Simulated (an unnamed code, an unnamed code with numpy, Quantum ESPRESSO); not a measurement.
# K2Se: band edges in two programs, part 4 of 4

How far can the band-edge numbers of K2Se be trusted? Compute them twice, with different programs.

Quantum ESPRESSO 7.5 and the unnamed code; DFT LDA, scalar-relativistic, plane waves, GBRV ultrasoft pseudopotentials (the session's first sound run).

So far. Step 7 (Zone-centre phonons and dielectric response, Quantum …): The ε∞ is isotropic, 3.45. Mean Born charge (rows field, columns displacement), before the sum rule: K1 0.91, Se3 -1.85 e. Step 8 (Modes, infrared intensities and the static constant …): The highest mode in this list at Γ, 138.5 cm⁻¹, has its largest share on K (50 % of the kinetic energy). The infrared spectrum is led by the line at 139 cm⁻¹ (T_1u G_15 G_4- I).

### Step 9. Bands over the whole zone, the unnamed code

This step: DFT LDA, scalar-relativistic, plane waves, PAW; PAW set soft_1 (unnamed code).

Input file input.yaml:

```yaml
crystal:
  lattice:
    - [0.0, 3.703401391, 3.703401391]
    - [3.703401391, 0.0, 3.703401391]
    - [3.703401391, 3.703401391, 0.0]
  atoms:
    - { symbol: K, position: [0.25, 0.25, 0.25] }
    - { symbol: K, position: [0.75, 0.75, 0.75] }
    - { symbol: Se, position: [0.0, 0.0, 0.0] }
kpoints:
  mp_grid: { grid: [6, 6, 6] }
  band_path:
    path:
      - [[0.0, 0.0, 0.0], [0.5, 0.0, 0.5], [0.625, 0.25, 0.625]]
      - [[0.375, 0.375, 0.75], [0.0, 0.0, 0.0], [0.5, 0.5, 0.5], [0.5, 0.25, 0.75], [0.5, 0.0, 0.5]]
    npoints: 8
hamiltonian:
  xc: lda
  pseudopotentials: { kind: paw, paw: { folder: soft_1 }, xc_functional: pbe }
scf:
  occupations: { method: gaussian, width: 0.01 }
  n_extra_bands: 9
output:
  eigenvalues: true
  boltztrap: { nscf_kmesh: [14, 14, 14] }
checkpoint:
  read: start.run
  write: ck
  compress: false
  write_wavefunctions: false
  write_every: 100000
```

Started as:

```sh
dft run input.yaml --threads 4 --pin off --max-ram 9216MiB --backend cpu --events-out ev --progress --plain --runs-dir out
```

Numbers of over 12 decimals in the logs are rounded to 6 here.

The log of the run:

```text
scf.n_extra_bands = 9 over 17 filled bands (N_el = 34.0): the run solves 26 bands
Engine: dft, aarch64-unknown-linux-gnu
Pseudopotentials: kind: paw
Pseudopotential: K, paw, valence charge 9, recommended cutoff 420 eV (normal), soft_1/K.paw
Pseudopotential: Se, paw, valence charge 16, recommended cutoff 420 eV (normal), soft_1/Se.paw
Functional definition: SPW92
  exchange = slater_x
  correlation = pw_c
[...]
--- Band table (eV; the first three rows and the last of 16) ---
  k-point 0: bands = [... 13 lower, -7.0285, 2.9161, 2.9161, 2.9161, 5.2760, 8.3149, 8.3149, 10.6636, ... 5 higher]
  k-point 1: bands = [... 13 lower, -6.9518, 2.6872, 2.9566, 2.9566, 5.9064, 8.3547, 8.3547, 9.9772, ... 5 higher]
  k-point 2: bands = [... 13 lower, -6.8132, 2.4480, 3.0384, 3.0384, 6.9955, 8.5161, 8.5161, 8.8806, ... 5 higher]
  k-point 15: bands = [... 13 lower, -6.6922, 2.4497, 2.9129, 3.1481, 6.5098, 8.3904, 9.1476, 9.7637, ... 5 higher]
[key lines of the parts left out:]
SCF converged after 3 iterations
Free energy (F): -8379.183377 eV
Fermi energy:    4.220064 eV
```

It took 2.9 s on 4 threads of Arm Neoverse V2, shared host; peak memory 0.3 GiB.

This step gave:

```yaml
free_energy: -8379.1834 eV
energy_per_atom: -2793.0611 eV
volume_per_atom: 33.86 Å³/atom
gap_on_the_ground_state_mesh: 2.112 eV
direct_gap_on_the_ground_state_mesh: 2.360 eV
```

Electronic bands along the path, in eV, zero at the Fermi level of the run; v1 is the highest filled band, c1 the lowest empty one:

```csv
point,v3,v2,v1,c1,c2,c3,c4
Γ,-1.30,-1.30,-1.30,1.06,4.09,4.09,6.44
halfway,-1.80,-1.18,-1.18,2.49,3.67,4.55,5.10
X,-1.99,-1.06,-1.06,2.12,3.86,5.24,5.82
halfway,-1.92,-1.13,-1.06,2.18,3.94,5.27,5.58
U,-1.75,-1.32,-1.07,2.37,4.12,5.27,5.35
jump to K,-1.75,-1.32,-1.07,2.37,4.12,5.27,5.35
halfway,-1.71,-1.25,-1.20,2.63,4.03,4.19,5.50
Γ,-1.30,-1.30,-1.30,1.06,4.09,4.09,6.44
halfway,-1.68,-1.22,-1.22,2.25,4.20,4.20,5.24
L,-1.83,-1.14,-1.14,3.61,3.65,4.44,4.44
halfway,-1.70,-1.36,-1.11,2.80,4.18,4.75,4.78
W,-1.54,-1.54,-1.08,2.35,4.51,4.51,5.35
halfway,-1.86,-1.21,-1.07,2.23,4.04,5.12,5.63
X,-1.99,-1.06,-1.06,2.12,3.86,5.24,5.82
```

The electronic bands as a text plot (rows in eV, shown from -2.0 to 5.8 only):

```
    5.6 |    +        ++++ ++++++++        +                ++++
    5.3 |          +++++++++++++            +           ++++  +++
    5.0 |     ++  +        +                 ++        +    ++
    4.6 |     +++++         ++                    ++++++++++
    4.3 |  +++    +        +  +++           ++++++++  +++  ++
    4.0 |++++   ++ ++++++++ ++++++++++++++++    +    +       ++++
    3.7 |    +++                                 ++++
    3.3 |                                       + +++
    3.0 |                     ++               +     +
    2.7 |       ++         +++  +            ++       ++
    2.4 |     ++  +     +++                 +           ++++++
    2.1 |    +     +++++         ++                           +++
    1.7 |                          ++      +
    1.4 |  ++                            ++
    1.1 |++                          ++++
    0.8 |
    0.4 |
    0.1 |
   -0.2 |
   -0.5 |
   -0.9 |
   -1.2 |********************************************************
   -1.5 | ****             ***   *****  ****          *******
   -1.8 |     *************   ***           ***********     *****
         Γ           X  U|K            Γ         L        W     X
```

On this path the gap is indirect, 2.11 eV, with the valence top at X and the conduction bottom at Γ. The least direct gap is 2.36 eV.

### Step 10. Effective masses, the unnamed code

input.yaml, the sections that differ from step 9:

```yaml
kpoints:
  mp_grid: { grid: [6, 6, 6] }
output:
  eigenvalues: true
  eigenstates:
    kpoints:
      - [0.0, 0.0, 0.0]
      - [0.0, 0.004715317, 0.004715317]
      - [0.004715317, 0.0, 0.004715317]
      - [0.004715317, 0.004715317, 0.0]
      - [0.003334233, 0.003334233, 0.006668465]
      - [-0.003334233, 0.003334233, 0.0]
      - [0.003334233, 0.006668465, 0.003334233]
      - [-0.003334233, 0.0, 0.003334233]
      [... 98 more points cut here ...]
# crystal, hamiltonian, scf, checkpoint: as in step 9
```

The log of the run:

```text
[...]
Crystal: 3 atoms, lattice volume = 101.586 Å³
Basis set: ecut = 420 eV, 1989 PW (Γ)
Bands: 26, of which v1, the nominal top of the filled ones, is band 17 counted from 1 (16 counted from 0)
Symmetry: 48 space group operations
[...]
k-points: 16 of 216
[...]
--- Band table (eV; the first three rows and the last of 16) ---
  k-point 0: bands = [... 13 lower, -7.0285, 2.9161, 2.9161, 2.9161, 5.2760, 8.3149, 8.3149, 10.6636, ... 5 higher]
  k-point 1: bands = [... 13 lower, -6.9518, 2.6872, 2.9566, 2.9566, 5.9064, 8.3547, 8.3547, 9.9772, ... 5 higher]
  k-point 2: bands = [... 13 lower, -6.8132, 2.4480, 3.0384, 3.0384, 6.9955, 8.5161, 8.5161, 8.8806, ... 5 higher]
  k-point 15: bands = [... 13 lower, -6.6922, 2.4497, 2.9129, 3.1481, 6.5098, 8.3904, 9.1476, 9.7637, ... 5 higher]
[key lines of the parts left out:]
SCF converged after 3 iterations
Free energy (F): -8379.183377 eV
Fermi energy:    4.220064 eV
```

Elapsed: 2.5 s, on 4 threads; peak memory 0.35 GiB; 9.6 s of CPU time.

Numbers from this step:

```
gap                             : 2.112 eV
least direct gap at the extrema : 2.360 eV
```

Principal masses from central differences at 0.008 and 0.03 1/Å; none where several bands meet, where no mass tensor could be fitted or where the gap at the point is too small for a parabola. Band extrema:

```csv
band,point,k1,k2,k3,valleys in the zone,degeneracy,E - E_VBM (eV),direct gap there (eV),m1 (m_e),m2 (m_e),m3 (m_e),DOS mass of one valley (m_e),conductivity mass (m_e),non-parabolicity (1/eV)
conduction,Γ,0,0,0,1,1,2.112,2.36,0.302,0.302,0.302,0.302,0.302,-
valence,X,0,-0.5,-0.5,3,2,0,3.174,-,-,-,-,-,-
```

Cartesian directions of the cell. Directional masses, by row:

```csv
band,point,branch from the edge,offset from the edge (eV),m along 100 (m_e),m along 010 (m_e),m along 001 (m_e),m along 110 (m_e),m along 101 (m_e),m along 011 (m_e),m along 111 (m_e)
conduction,Γ,1,0,0.302,0.302,0.302,0.302,0.302,0.302,0.302
valence,X,1,0,4.83,13,13,7.04,7.04,20.5,9.89
valence,X,2,0,4.83,1.07,1.07,1.75,1.75,1.04,1.41
```

The refined gap is 2.112 eV, within a few meV of the value on the ground-state mesh.

### Step 11. Transport from the interpolated bands, the unnamed code

This step: DFT LDA, scalar-relativistic, plane waves, PAW; PAW set soft_1 (unnamed code with numpy post-processing).

Numbers from this step:

| Item | Value |
| --- | --- |
| hole density-of-states mass at 300 K | 26.4 m_e, all valleys |
| gap used | 2.112 eV |

Mean of the diagonal. Table of Seebeck coefficient by n-type doping:

```csv
n-type doping (cm^-3),300 K (μV/K),600 K (μV/K),900 K (μV/K)
1.0e17,-539,-630,-684
1.0e18,-342,-432,-486
3.0e18,-251,-338,-392
1.0e19,-158,-239,-291
3.0e19,-90.5,-156,-203
1.0e20,-43.9,-84.9,-120
3.0e20,-22.5,-44.5,-66
1.0e21,-10.7,-24.3,-
```

Mean of the diagonal. The Seebeck coefficient by p-type doping:

```csv
p-type doping (cm^-3),300 K (μV/K),600 K (μV/K),900 K (μV/K)
1.0e17,1081,1133,1147
1.0e18,882,934,952
3.0e18,788,840,857
1.0e19,684,736,754
3.0e19,589,641,659
1.0e20,485,538,555
3.0e20,391,443,460
1.0e21,288,339,356
```

Settings: bands on 14×14×14 points, 692 star functions (5 a point), sums on 90×90×90; no shift of the gap.

The thermal density-of-states mass of electrons, 0.31 mₑ, agrees with 0.30 mₑ from the curvature and the valley count.

### Step 12. Deformation potentials, the unnamed code

Numbers from this step:

```
bulk modulus                            : 22.3 GPa
conduction volume potential             : -1.703 eV, from the deepest semicore band
valence volume potential                : 0.351 eV, from the deepest semicore band
C11                                     : 35.8 GPa
C12                                     : 15.6 GPa
C44                                     : 8.9 GPa
effective acoustic potentials           : 1.7 eV, electrons, as the scattering model takes them: the volume part, with a shear part where a uniaxial potential or b and d were obtained; below cubic symmetry the r.m.s. over the strain directions that were run, each counted once
volume deformation potential of the gap : -2.054 eV, dE_gap/dlnV
pressure coefficient of the gap         : 91.9 meV/GPa
```

Central differences at +-0.005; hydro per unit volume strain; trig: xy = yz = xz; mean over a degenerate set; potential at the nuclei: smooth potential under a Gaussian of 0.2 Å, mean over atoms; neither reference gives absolute potentials. Deformation, by row:

```csv
strain,band,point,kx (Å⁻¹),ky (Å⁻¹),kz (Å⁻¹),"dE/d(strain), from the electrostatic potential at the nuclei (eV)",the same from the deepest semicore band (eV),lowest branch less the mean (eV),highest branch less the mean (eV)
hydro,conduction,Γ,0,0,0,-0.702,-1.703,-,-
hydro,valence,X,-0.848,0,0,1.352,0.351,0,0
zz,conduction,Γ,0,0,0,-0.705,-1.707,-,-
zz,valence,X,-0.848,0,0,0.847,-0.155,-0.296,0.296
zz,valence,X,0,0,-0.848,2.355,1.353,0,0
trig,conduction,Γ,0,0,0,-0.002,0.031,-,-
trig,valence,X,-0.848,0,0,-0.001,0.032,-2.147,2.147
```

One per cent more volume, by uniform scaling, moves the gap of 2.11 eV by -21 meV.

### Step 13. Zone-centre phonons and dielectric response, the unnamed code

The force constants come from the linear response of the density to a displacement.

This step: DFT LDA, scalar-relativistic, plane waves, PAW; PAW set soft_1 (unnamed code).

input.yaml, the sections that differ from step 10:

```yaml
scf:
  occupations: { method: fixed }
output:
  eigenvalues: true
phonons:
  method: dfpt
  dielectric: true
  rigid_motions: translations
# crystal, kpoints, hamiltonian: as in step 10
# checkpoint: removed
```

The log of the run:

```text
[...]
Crystal: 3 atoms, lattice volume = 101.586 Å³
Basis set: ecut = 420 eV, 1989 PW (Γ), exchange–correlation on 72×72×72 points (8 copies of the dense FFT grid, shifted against one another)
Bands: 21, of which v1, the nominal top of the filled ones, is band 17 counted from 1 (16 counted from 0)
Symmetry: 48 space group operations
k-points: 46 of 216 (irreducible under 4 space group operations, time reversal used)
[...]
optical modes at Γ + LO–TO along q̂ = [1.0000, 0.0000, 0.0000]:
      ω (cm⁻¹)  modes    IR ((D/Å)²/amu)
[...]
optical modes at Γ + LO–TO along q̂ = [0.0000, 1.0000, 0.0000]:
      ω (cm⁻¹)  modes    IR ((D/Å)²/amu)
[...]
177.18      1             2.0126
  optical modes at Γ + LO–TO along q̂ = [0.0000, 0.0000, 1.0000]:
      ω (cm⁻¹)  modes    IR ((D/Å)²/amu)
        130.50      3             0.0000
        138.18      2             4.0253
        177.18      1             2.0126
[key lines of the parts left out:]
SCF converged after 9 iterations
Free energy (F): -8379.183378 eV
Fermi energy:    3.164028 eV
```

Wall time 27 s (4 threads); peak memory 0.62 GiB; 93 s of CPU time.

Numbers from this step:

| Quantity | Value |
| --- | --- |
| VBM k | 0, -0.5, -0.5 |
| CBM k | 0, 0, 0 |
| point group | m-3m |

ε∞:

```
3.44 0.00 0.00
0.00 3.44 0.00
0.00 0.00 3.44
```

ε₀ (ions relaxed, fixed cell):

```
5.65 0.00 0.00
0.00 5.65 0.00
0.00 0.00 5.65
```

Born charge (rows field, columns displacement) (e), principal values of the symmetric part by kind of site:

```csv
atom,atoms with these values,low,middle,high,mean
K1,2,0.93,0.93,0.93,0.93
Se3,1,-1.85,-1.85,-1.85,-1.85
```

In full for Se3:

```
-1.85  0.00  0.00
 0.00 -1.85  0.00
 0.00  0.00 -1.85
```

The ions raise the dielectric constant from 3.44 to 5.65, as means over the axes. At Γ itself the modes leave out the LO-TO term; with it the longitudinal polar modes lie above their transverse partners.

### Step 14. What came out

```
gap                                     : 2.11 (Quantum ESPRESSO), 2.11 (unnamed code) eV
electron conductivity mass              : 0.301 (Quantum ESPRESSO), 0.302 (unnamed code) mₑ
Seebeck, n-type 1e19 cm⁻³, 300 K        : -158 (Quantum ESPRESSO), -158 (unnamed code) µV/K
Seebeck, p-type 1e19 cm⁻³, 300 K        : 683 (Quantum ESPRESSO), 684 (unnamed code) µV/K
volume deformation potential of the gap : -2.05 (Quantum ESPRESSO), -2.05 (unnamed code) eV
pressure coefficient of the gap         : 93.8 (Quantum ESPRESSO), 91.9 (unnamed code) meV/GPa
bulk modulus                            : 21.8 (Quantum ESPRESSO), 22.3 (unnamed code) GPa
C44                                     : 8.8 (Quantum ESPRESSO), 8.9 (unnamed code) GPa
ε∞                                      : 3.45 (Quantum ESPRESSO), 3.44 (unnamed code)
static dielectric constant              : 5.63 (Quantum ESPRESSO), 5.65 (unnamed code)
```

**Reading.** The gaps differ by 2 meV. Among the quantities of the table that exceed 0.2 in their units, and the masses, the largest relative difference is in the bulk modulus (2.2 %), and the median over these 10 is 0.3 %. The programs use different potentials, which explains part of the differences. Potentials of a single edge depend on each program's reference level, so only differences of edges are ranked here. The runs shown took, of CPU time, 1.9 min in the unnamed code, on shared hosts. The structure was relaxed in Quantum ESPRESSO beforehand. The strained runs behind the potentials are not shown. Semilocal functionals usually give gaps that are too small, and light masses that are too light along with them. Spin–orbit coupling is left out, which can shift and split bands of the heavier elements. The PAW files were made for PBE, whichever functional acts on the valence electrons.

[Launcher and loader lines and one remark on files are left out of these logs.]

[Logs are printed without paths, hosts, clocks, repeated set-up lines and the standing remarks that a program may print on its own settings, such as how far it seeks lower states.]

[Hosts, paths, dates, database ids (printed as entryN), source tags and the programs' standing remarks are cut or masked in the printed files.]
